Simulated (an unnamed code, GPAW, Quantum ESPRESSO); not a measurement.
## Monolayer T-TiI2: surface electronic structure

Aim: the bands that angle-resolved photoemission would see on monolayer T-TiI2, and the vacuum level. Spin–orbit coupling is left out of the bands unless a step names it.

Calculated with the unnamed code, Quantum ESPRESSO 7.5 and GPAW 26.7.0; DFT, LDA, plane-wave PAW, default files, scalar-relativistic, in the first sound run; inputs show where later runs differ.

## (1) Set-up

The structure is trigonal, space group P-3m1 (No. 164). The conventional cell has a = 3.860 Å, b = 3.860 Å, c = 7.617 Å, α = 90.00°, β = 90.00°, γ = 120.00°. Nearest to I lie 3 Ti at 2.84 Å. Nearest to Ti lie 6 I at 2.84 Å. Farther neighbours and most contacts between anions are not listed.

## (2) The crystal that the slab is cut from

The crystal itself, as given and without relaxation, is the reference for what the surface changes.

input.yaml

```yaml
crystal:
  lattice:
    - [3.8604399049, 0.0, 0.0]
    - [-1.9302199525, 3.3432390274, 0.0]
    - [0.0, 0.0, 7.617038]
  atoms:
    - { symbol: I, position: [0.6666666667, 0.3333333333, 0.768512] }
    - { symbol: I, position: [0.3333333333, 0.6666666667, 0.231488] }
    - { symbol: Ti, position: [0.0, 0.0, 0.0] }
kpoints:
  mp_grid: { grid: [12, 12, 6] }
scf:
  occupations: { method: fermi_dirac, width: 0.05 }
  n_extra_bands: 12
hamiltonian:
  xc: lda
  pseudopotentials: { kind: paw }
output:
  forces: true
  stress: true
  efg: { contact_densities: true }
  dos:
    projected: true
    de: 0.05
    e_range: [-30, 12]
    nscf_kmesh: { grid: [18, 18, 8] }
```

The run is started by

```
$ dft run input.yaml --threads 4 --pin off --max-ram 12288MiB --backend cpu --events-out ev --progress --plain --runs-dir out
```

Numbers of over 12 decimals in the logs are rounded to 6 here.

Output:

```text
scf.n_extra_bands = 12 over 23 filled bands (N_el = 46.0): the run solves 35 bands
I: output.efg is read without spin–orbit coupling, which moves field gradients at and beside such atoms by some per cent and up to a factor of two; PAW files take it under magnetization.noncollinear and magnetization.spin_orbit
Engine: dft, x86_64-unknown-linux-gnu
Pseudopotentials: kind: paw
Pseudopotential: I, paw, valence charge 17, recommended cutoff 420 eV (normal), I.paw
Pseudopotential: Ti, paw, valence charge 12, recommended cutoff 420 eV (normal), Ti.paw
Functional definition: SPW92
  exchange = slater_x
  correlation = pw_c
Crystal: 3 atoms, lattice volume = 98.308 Å³
Basis set: ecut = 420 eV, 1933 PW (Γ)
Bands: 35, of which v1, the nominal top of the filled ones, is band 23 counted from 1 (22 counted from 0)
Symmetry: 12 space group operations
Space group: P-3m1 (ITA 164), of the structure as read, at distance tolerance 4.6e-5 Å
k-points: 100 of 864
Non-local potential: I, projectors of the file, l = 0: 2, l = 1: 2, l = 2: 2, l = 3: 2
Non-local potential: Ti, projectors of the file, l = 0: 3, l = 1: 2, l = 2: 3, l = 3: 1
PAW form: soft (Blöchl's): semilocal exchange-correlation on the pseudo side does not see the compensation charge
PAW frozen core: I, regenerated for the run's functional, and the local potential with it (the file was generated under x = pbe(κ = 0.804, μ = 0.219515), c = pbe(β = 0.066725))
PAW frozen core: Ti, regenerated for the run's functional, and the local potential with it (the file was generated under x = pbe(κ = 0.804, μ = 0.219515), c = pbe(β = 0.066725))
PAW one-centre angular grid: I, 590 points (default); XC on 64 Gauss nodes
PAW one-centre angular grid: Ti, 590 points (default); XC on 64 Gauss nodes
Initial density: superposition of atomic densities (neutral atoms: chi_scale 0, normalization atom), corrected by the library's trained network
Initial wavefunctions: pseudopotential atomic-orbital guess
Functional: x = slater, c = lda
SCF iter   1: F=—  HF=-17163.923037 eV  |F-HF|=—  |Δ(HF+E_count)|=         —  Δρ=4.72e-3  dr2=4.00e-2  ethr=1.77e-3  ⟨swp⟩=7.5  Hψ=18649  notcnv=0  defer=93
preconditioner: auto → LDOS  [metal: Δε(μ)=0.016 eV  Ē_g=10.411 eV  σ=0.050 eV  W_gap=0.08  n_scr=22 (ndim 8)  ℏωp=15.9 eV  f_vac=0.149  D(μ)=3.32/eV (n_scr^D=22)  β→1.0]
SCF iter   2: F=—  HF=-17163.919592 eV  |F-HF|=—  |Δ(HF+E_count)|=   3.44e-3  Δρ=2.97e-3  dr2=1.80e-2  ethr=8.70e-5  ⟨swp⟩=3.0  Hψ=7993  notcnv=0  defer=255
SCF iter   3: F=—  HF=-17163.914922 eV  |F-HF|=—  |Δ(HF+E_count)|=   4.67e-3  Δρ=8.98e-4  dr2=1.43e-3  ethr=3.91e-5  ⟨swp⟩=2.4  Hψ=6455  notcnv=0  defer=255
SCF iter   4: F=—  HF=-17163.914603 eV  |F-HF|=—  |Δ(HF+E_count)|=   3.19e-4  Δρ=1.65e-4  dr2=5.98e-5  ethr=3.11e-6  ⟨swp⟩=2.0  Hψ=5323  notcnv=0  defer=255
SCF iter   5: F=—  HF=-17163.914592 eV  |F-HF|=—  |Δ(HF+E_count)|=   1.10e-5  Δρ=6.97e-5  dr2=5.43e-6  ethr=1.30e-7  ⟨swp⟩=1.4  Hψ=3322  notcnv=0  defer=255
SCF iter   6: F=—  HF=-17163.914591 eV  |F-HF|=—  |Δ(HF+E_count)|=   8.14e-7  Δρ=2.96e-5  dr2=8.29e-7  ethr=1.18e-8  ⟨swp⟩=2.0  Hψ=3487  notcnv=0  defer=255
SCF iter   7: F=-17163.914591 eV  HF=-17163.914591 eV  |F-HF|=1.10e-8  |Δ(HF+E_count)|=   1.67e-7  Δρ=6.55e-6  dr2=2.93e-8  ethr=2.17e-10  ⟨swp⟩=10.1  Hψ=19048  notcnv=0
SCF 1 converged in 7 iterations: F = -17163.914591 eV  dr2 = 2.93e-8
  greatest PAW one-centre occupation: 1.000 electrons in one spin orbital (limit 2), on the I atom at site 1 (counted from 0), in its partial waves of l = 2
NSCF: frozen V_eff on 266 k-points
SCF converged after 7 iterations
Free energy (F): -17163.914591 eV
Harris-Foulkes:  -17163.914591 eV  (|F-HF|=1.10e-8)
Internal energy: -17163.887030 eV  (E = F + TS)
E sigma→0 (E₀):  -17163.900811 eV
Entropy (-TS):   -0.027561 eV (-9.187 meV/atom)
Fermi energy:    8.515003 eV
--- Per-component energies (eV) ---
  E_band       = -961.334923
  E_kinetic    = 651.285356
  E_local      = -5656.721955  (includes V_loc(G=0)·N_el)
  E_nonlocal   = -156.604253
  E_hartree    = 2795.724132
  E_xc         = -350.631255
  E_vxc        = -378.182357  (∫ρ·V_xc dr)
  E_paw        = -10320.050528  (= ΣΔE_a)
  E_vpaw       = -1012.555848  (= ΣTr[D̂ρ^β])
  E_aug_tail   = 0.000204  (compensation charges beyond the density's cutoff)
  E_ewald      = -4128.777111
  E_core_change = 1.888380  (= ΣΔE_core)
  E_smearing   = -0.027561  (= −TS)
  E_closure    = -0.000000  (closes the sum)
  Σ components = -17163.914591   (vs F -17163.914591, Δ=0.00e0)
--- Forces (eV/Å), atoms counted from 1 ---
  atom   1  I      0.00000000     0.00000000     0.46907753
  atom   2  I     -0.00000000    -0.00000000    -0.46907753
  atom   3  Ti     0.00000000     0.00000000     0.00000000
  max |Σ_I F_I| component: 0.00e0 eV/Å
--- Stress (GPa, compression-positive) ---
       -4.142871      -0.000000      -0.000000
       -0.000000      -4.142871      -0.000000
       -0.000000      -0.000000      -3.708013
  P = ⅓ Tr σ = -3.9979 GPa (-39.979 kbar)
--- PAW observables at the nuclei: V_zz in 10²¹ V/m², potentials from the cell's mean, atoms counted from 1 ---
  atom   1  I  V_zz =    +2.334287   η = 0.0000   by run symmetry: allowed
            electrostatic potential = -8887.855682 V   contact ρ = 1597655.469557 e/Å³
  atom   2  I  V_zz =    +2.334287   η = 0.0000   by run symmetry: allowed
            electrostatic potential = -8887.855682 V   contact ρ = 1597655.469557 e/Å³
  atom   3  Ti V_zz =    -2.125581   η = 0.0000   by run symmetry: allowed
            electrostatic potential = -2526.062382 V   contact ρ = 56410.927503 e/Å³
--- Band table (eV; the first three rows and the last of 100) ---
  k-point 0: bands = [... 19 lower, 5.2414, 6.4597, 6.4597, 8.1999, 8.3953, 8.3953, 9.8807, 9.8807, ... 8 higher]
  k-point 1: bands = [... 19 lower, 5.2075, 6.4504, 6.4504, 8.2861, 8.3947, 8.3947, 9.8934, 9.8934, ... 8 higher]
  k-point 2: bands = [... 19 lower, 5.2161, 6.4318, 6.4318, 8.3935, 8.3935, 8.4079, 9.9190, 9.9190, ... 8 higher]
  k-point 99: bands = [... 19 lower, 3.7182, 4.4999, 4.4999, 8.8399, 8.8399, 8.9380, 9.9965, 9.9965, ... 8 higher]
```

Elapsed: 9.7 s, on 4 threads of Intel Xeon Platinum 8488C (Sapphire Rapids), shared host; peak memory 0.74 GiB.

This step gave:

```
free energy                                    : -17163.9146 eV
energy at zero smearing                        : -17163.9008 eV
smearing term TS                               : 0.02756 eV
Fermi energy                                   : 8.515 eV
symmetry operations                            : 12
pressure                                       : -3.998 GPa
zero of energy                                 : Fermi level
share of occupied states in no projected shell : 0.0122 of the occupied states in the window
DOS at the Fermi level                         : 3.209 states/eV/cell
```

The DOS has structure finer than the step of the table below, so its rows give means over 1 eV, whole bins alone (the curve runs from -16.4 to 7.28 eV). Peaks (eV: height): total -14.0: 9.47, 0.6: 5.83, 0.8: 7.98, 1.1: 5.88; I 5p -5.5: 4.85, -4.5: 3.61, -3.7: 4.88, 1.3: 1.31; Ti 3d -0.2: 3.28, 0.6: 5.45, 0.8: 7.43, 1.1: 4.42; Ti 4s -14.8: 0.221, -5.8: 0.433, 3.3: 0.662, 3.7: 0.640; Ti 4p* 4.8: 2.53, 6.1: 4.45, 7.0: 3.76.

* holds the states left over by the projection beside any projected weight of its own. DOS against E, zero at the Fermi level; means over each step; values in states/eV/cell:

```
E (eV)  total     I 5p   Ti 3d    Ti 4s   Ti 4p*     I 5s
   -15  0.521  0.00434  6.5e-4   0.0928   6.1e-4    0.422
   -14   3.48   0.0264  0.0803   0.0850  0.00662     3.28
   -13      0        0       0        0        0        0
   -12      0        0       0        0        0        0
   -11      0        0       0        0        0        0
   -10      0        0       0        0        0        0
    -9      0        0       0        0        0        0
    -8      0        0       0        0        0        0
    -7      0        0       0        0        0        0
    -6   2.38     1.91   0.129    0.266   0.0230   0.0514
    -5   2.42     2.08   0.210   0.0618   0.0367   0.0236
    -4   4.92     4.16   0.640   0.0311   0.0581   0.0326
    -3   2.07     1.79   0.241  0.00717   0.0295  0.00660
    -2  0.212    0.199  0.0105   4.4e-4  0.00214   3.5e-4
    -1  0.579   0.0389   0.502  0.00180   0.0343  0.00122
     0   3.33    0.269    2.93   0.0116    0.117  0.00364
     1   4.87    0.659    3.98   0.0371    0.162   0.0317
     2   1.24    0.239   0.863   0.0289   0.0750   0.0297
     3   1.30    0.138  0.0641    0.398    0.669   0.0307
     4   2.40    0.200  0.0701    0.521     1.56   0.0472
     5   2.39   0.0592  0.0510   0.0933     2.17   0.0102
     6   3.51   0.0507  0.0672   0.0830     3.30  0.00657
```

The spectra weight each projected shell by its atomic cross section (Dirac–Hartree–Slater) and angular factor, for linear light with the analyser at 0° from the polarisation. Broadening, on top of any smearing of the DOS itself: a Gaussian of 0.15 eV and a Lorentzian of 0.1 eV plus 0.03 times the binding energy (full widths), Fermi edge at 300 K. Curves are cut 10 eV under the photon energy, above any shell that the free atom's threshold puts out of reach, or at the lower edge of the window: 11.2 eV at 21.2 eV, 16.4 eV at 60 eV, 16.4 eV at 150 eV, 16.4 eV at 1486.7 eV and 16.4 eV at 9251.7 eV. Dipole terms alone, which is rough above 3 keV; no background, satellites or final-state effects.

How the area divides among the shells (%):

```
shell  21.2 eV  60 eV  150 eV  1486.7 eV  9251.7 eV
 I 5s      0.0    8.5    19.9       33.1       51.4
 I 5p     86.5   10.9    13.7       64.2       47.7
Ti 3d     13.3   79.7    64.9        1.5        0.0
```

Cross sections used, in Mb an electron:

```
shell  21.2 eV  60 eV  150 eV  1486.7 eV  9251.7 eV
 I 5s        -  0.063   0.030     9.6e-4     2.8e-5
 I 5p      1.9  0.062   0.016     7.5e-4     1.2e-5
Ti 3d      2.5    1.2    0.16     9.2e-5     4.2e-8
```

At the Fermi level the DOS is 3.21 states/eV a cell, and on the broadened curves Ti 3d holds 87 % of the total there.

## (3) Relaxation

System of this step: TiI2. The cell holds 3 atoms: 2 I and 1 Ti. Cell: a = 3.860 Å, b = 3.860 Å, c = 18.527 Å, α = 90.0°, β = 90.0°, γ = 120.0°. It derives from TiI2. How the cell was made: sheets cut from a layered crystal; 1 sheet. Regions: L1, 1 atom (1 I); L2, 1 atom (1 Ti); L3, 1 atom (1 I). Vacuum lies along c.

The cut or typed positions aren't at rest, and spectra shift with geometry, so the relaxation comes first. A dispersion term is on. Its parameters are those fitted for PBE, a rough choice beside LDA, which binds strongly by itself.

input.yaml

```yaml
crystal:
  lattice:
    - [3.860439905, 0.0, 0.0]
    - [-1.930219952, 3.343239027, 0.0]
    - [0.0, 0.0, 18.5265057851]
  atoms:
    - { symbol: I, position: [0.333333333, 0.666666667, 0.595174606] }
    - { symbol: Ti, position: [0.0, 0.0, 0.5] }
    - { symbol: I, position: [0.666666667, 0.333333333, 0.404825394] }
kpoints:
  mp_grid: { grid: [12, 12, 1] }
scf:
  occupations: { method: fermi_dirac, width: 0.05 }
  n_extra_bands: 8
hamiltonian:
  xc: lda
  pseudopotentials: { kind: paw }
  dispersion: d3bj
output:
  forces: true
  write_potential: true
  volumetric_format: []
relax:
  f_tol: 0.03
  max_steps: 45
```

Output:

```text
Warning: the engine holds no damping parameters fitted to this dispersion correction and functional, so the run takes those fitted to pbe (hamiltonian.dispersion, under Limitations)
[...]
Crystal: 3 atoms, lattice volume = 239.110 Å³
Basis set: ecut = 420 eV, 4693 PW (Γ)
Bands: 31, of which v1, the nominal top of the filled ones, is band 23 counted from 1 (22 counted from 0)
Symmetry: 12 space group operations
[...]
k-points: 19 of 144
[...]
SCF iter   1: F=—  HF=-17164.770653 eV  |F-HF|=—  |Δ(HF+E_count)|=         —  Δρ=3.17e-3  dr2=6.45e-2  ethr=1.77e-3  ⟨swp⟩=11.1  Hψ=3474  notcnv=0
[...]
SCF iter   6: F=-17164.757360 eV  HF=-17164.757361 eV  |F-HF|=1.24e-6  |Δ(HF+E_count)|=   1.00e-6  Δρ=2.62e-5  dr2=1.88e-6  ethr=3.81e-8  ⟨swp⟩=9.9  Hψ=4368  notcnv=0
SCF 1 converged in 6 iterations: F = -17164.757360 eV  dr2 = 1.88e-6
[...]
relax step   1: F+E_penalty+E_count = -17164.75735999 eV  Δ(F+E_penalty+E_count) = +0.000e0 eV  max|allowed force component| = 6.505e-1 eV/Å  Δτ_max = 0.0000 Å  (6 SCF iters, dr2 threshold 2.25e-5 eV, accepted)
[...]
iter 1 solved again at ethr=6.15e-4 eV; its pass at ethr=3.10e-3 eV (dr2=2.83e-1 eV) is discarded
[...]
SCF iter   6: F=-17164.759739 eV  HF=-17164.759739 eV  |F-HF|=6.30e-8  |Δ(HF+E_count)|=   5.96e-6  Δρ=3.38e-5  dr2=1.38e-6  ethr=5.75e-8  ⟨swp⟩=12.2  Hψ=5021  notcnv=0
SCF 2 converged in 6 iterations: F = -17164.759739 eV  dr2 = 1.38e-6
relax step   2: F+E_penalty+E_count = -17164.75973867 eV  Δ(F+E_penalty+E_count) = -2.379e-3 eV  max|allowed force component| = 7.390e-1 eV/Å  Δτ_max = 0.1952 Å  (6 SCF iters, dr2 threshold 2.65e-5 eV, accepted)
SCF iter   1: F=—  HF=-17164.837697 eV  |F-HF|=—  |Δ(HF+E_count)|=         —  Δρ=4.65e-3  dr2=1.06e-1  ethr=2.00e-3  ⟨swp⟩=5.7  Hψ=1857  notcnv=0  defer=9
[...]
SCF iter   6: F=-17164.823932 eV  HF=-17164.823933 eV  |F-HF|=1.34e-6  |Δ(HF+E_count)|=   2.31e-6  Δρ=3.93e-5  dr2=2.32e-6  ethr=7.42e-8  ⟨swp⟩=11.9  Hψ=4893  notcnv=0
SCF 3 converged in 6 iterations: F = -17164.823932 eV  dr2 = 2.32e-6
relax step   3: F+E_penalty+E_count = -17164.82393208 eV  Δ(F+E_penalty+E_count) = -6.419e-2 eV  max|allowed force component| = 1.218e-1 eV/Å  Δτ_max = 0.1107 Å  (6 SCF iters, dr2 threshold 3.41e-5 eV, accepted)
[...]
relax step   4: F+E_penalty+E_count = -17164.82608103 eV  Δ(F+E_penalty+E_count) = -2.149e-3 eV  max|allowed force component| = 7.584e-3 eV/Å  Δτ_max = 0.0165 Å  (5 SCF iters, dr2 threshold 9.28e-7 eV, accepted)
[...]
SCF iter   2: F=-17164.826082 eV  HF=-17164.826082 eV  |F-HF|=2.54e-8  |Δ(HF+E_count)|=   5.89e-8  Δρ=6.80e-6  dr2=9.91e-8  ethr=2.17e-10  ⟨swp⟩=8.5  Hψ=3686  notcnv=0
SCF 5 converged in 2 iterations: F = -17164.826082 eV  dr2 = 9.91e-8
relax step   5: F+E_penalty+E_count = -17164.82608155 eV  Δ(F+E_penalty+E_count) = -5.221e-7 eV  max|allowed force component| = 7.291e-3 eV/Å  Δτ_max = 0.0000 Å  (2 SCF iters, accepted)
NSCF: frozen V_eff on 19 k-points
the band table was solved once a step of the walk had ended and its energy, with any forces and stress, was formed, with the checks that follow a solve (3509 applications of the Hamiltonian). They found nothing against the state; the energy, forces and stress were not computed again (output.eigenvalues in the input reference)
WARN: The output density's exchange-correlation potential varies sharply where the density is thin. Do not read a vacuum level from v_tot or v_xc, or from such a field of the output density. On a cell that repeats whose density bears no net charge and no dipole along the vacuum's axis use v_es (v_loc + v_h of the components); under efield.dipole_correction with no amplitude use v_es + v_field, which holds any externa [...]
SCF converged after 2 iterations
Free energy (F): -17164.826082 eV
[...]
Internal energy: -17164.801477 eV  (E = F + TS)
E sigma→0 (E₀):  -17164.813779 eV
Entropy (-TS):   -0.024605 eV (-8.202 meV/atom)
Fermi energy:    1.341935 eV
[...]
--- Forces (eV/Å), atoms counted from 1 ---
  atom   1  I     -0.00000000    -0.00000000    -0.00729068
  atom   2  Ti     0.00000000    -0.00000000     0.00000000
  atom   3  I      0.00000000     0.00000000     0.00729068
  max |Σ_I F_I| component: 1.16e-18 eV/Å
--- Band table (eV; the first three rows and the last of 19) ---
  k-point 0: bands = [... 19 lower, -2.3341, -0.8791, -0.8791, 1.1424, 1.1424, 1.2613, 2.9540, 2.9540, ... 4 higher]
  k-point 1: bands = [... 19 lower, -2.0677, -1.3538, -1.0305, 1.1312, 1.2711, 1.3835, 2.6996, 2.9104, ... 4 higher]
  k-point 2: bands = [... 19 lower, -2.3130, -1.9859, -1.3623, 0.9987, 1.5226, 1.6211, 2.4338, 2.8472, ... 4 higher]
  k-point 18: bands = [... 19 lower, -3.4531, -2.8297, -2.8297, 1.6347, 1.7835, 1.7835, 2.7959, 2.7959, ... 4 higher]
--- Relaxed structure (5 steps of the walk, 5 accepted, 0 SCFs on fresh bases) ---
  F+E_penalty+E_count = -17164.82608155 eV   max|allowed force component| = 7.291e-3 eV/Å
  atoms:
    - { symbol: I, position: [0.333333, 0.666667, 0.589723] }
    - { symbol: Ti, position: [0, 0, 0.5] }
    - { symbol: I, position: [0.666667, 0.333333, 0.410277] }
```

Wall time 7.7 s (4 threads); peak memory 0.62 GiB; 28 s of CPU time.

Step by step:

```
step  energy less that of the first step (eV)  largest force component (eV/Å)
   1                                   0.0000                          0.6505
   2                                  -0.0024                          0.7390
   3                                  -0.0666                          0.1218
   4                                  -0.0687                          0.0076
   5                                  -0.0687                          0.0073
```

Forces are held to the 12 operations that the run works with; a distortion that breaks them can't arise in this run.

The atoms that moved most (Å):

```
atom     dx     dy      dz  length
  I1  0.000  0.000  -0.101   0.101
  I3  0.000  0.000   0.101   0.101
```

Final coordinates:

```xyz
3
Lattice="3.8604 0.0000 0.0000 -1.9302 3.3432 0.0000 0.0000 0.0000 18.5265" Properties=species:S:1:pos:R:3
I     0.0000    2.2288   10.9255
Ti    0.0000    0.0000    9.2633
I     1.9302    1.1144    7.6010
```

This step gave:

```
free energy               : -17164.8261 eV
energy at zero smearing   : -17164.8138 eV
smearing term TS          : 0.02460 eV
Fermi energy              : 1.342 eV
work function, upper face : 3.724 eV
work function, lower face : 3.724 eV
```

The relaxation ends 23 meV an atom lower, with a largest force component of 0.0073 eV/Å.

[end of part 1 of 7]

[Logs are printed without paths, hosts, clocks, repeated set-up lines and the standing remarks that a program may print on its own settings, such as how far it seeks lower states.]

[Hosts, paths, dates, database ids (printed as entryN), source tags and the programs' standing remarks are cut or masked in the printed files.]

[Maps of the electrostatic potential energy from the unnamed code leave out the sawtooth potential of an applied field or a dipole correction, so their vacuum need not be flat; work functions include it.]
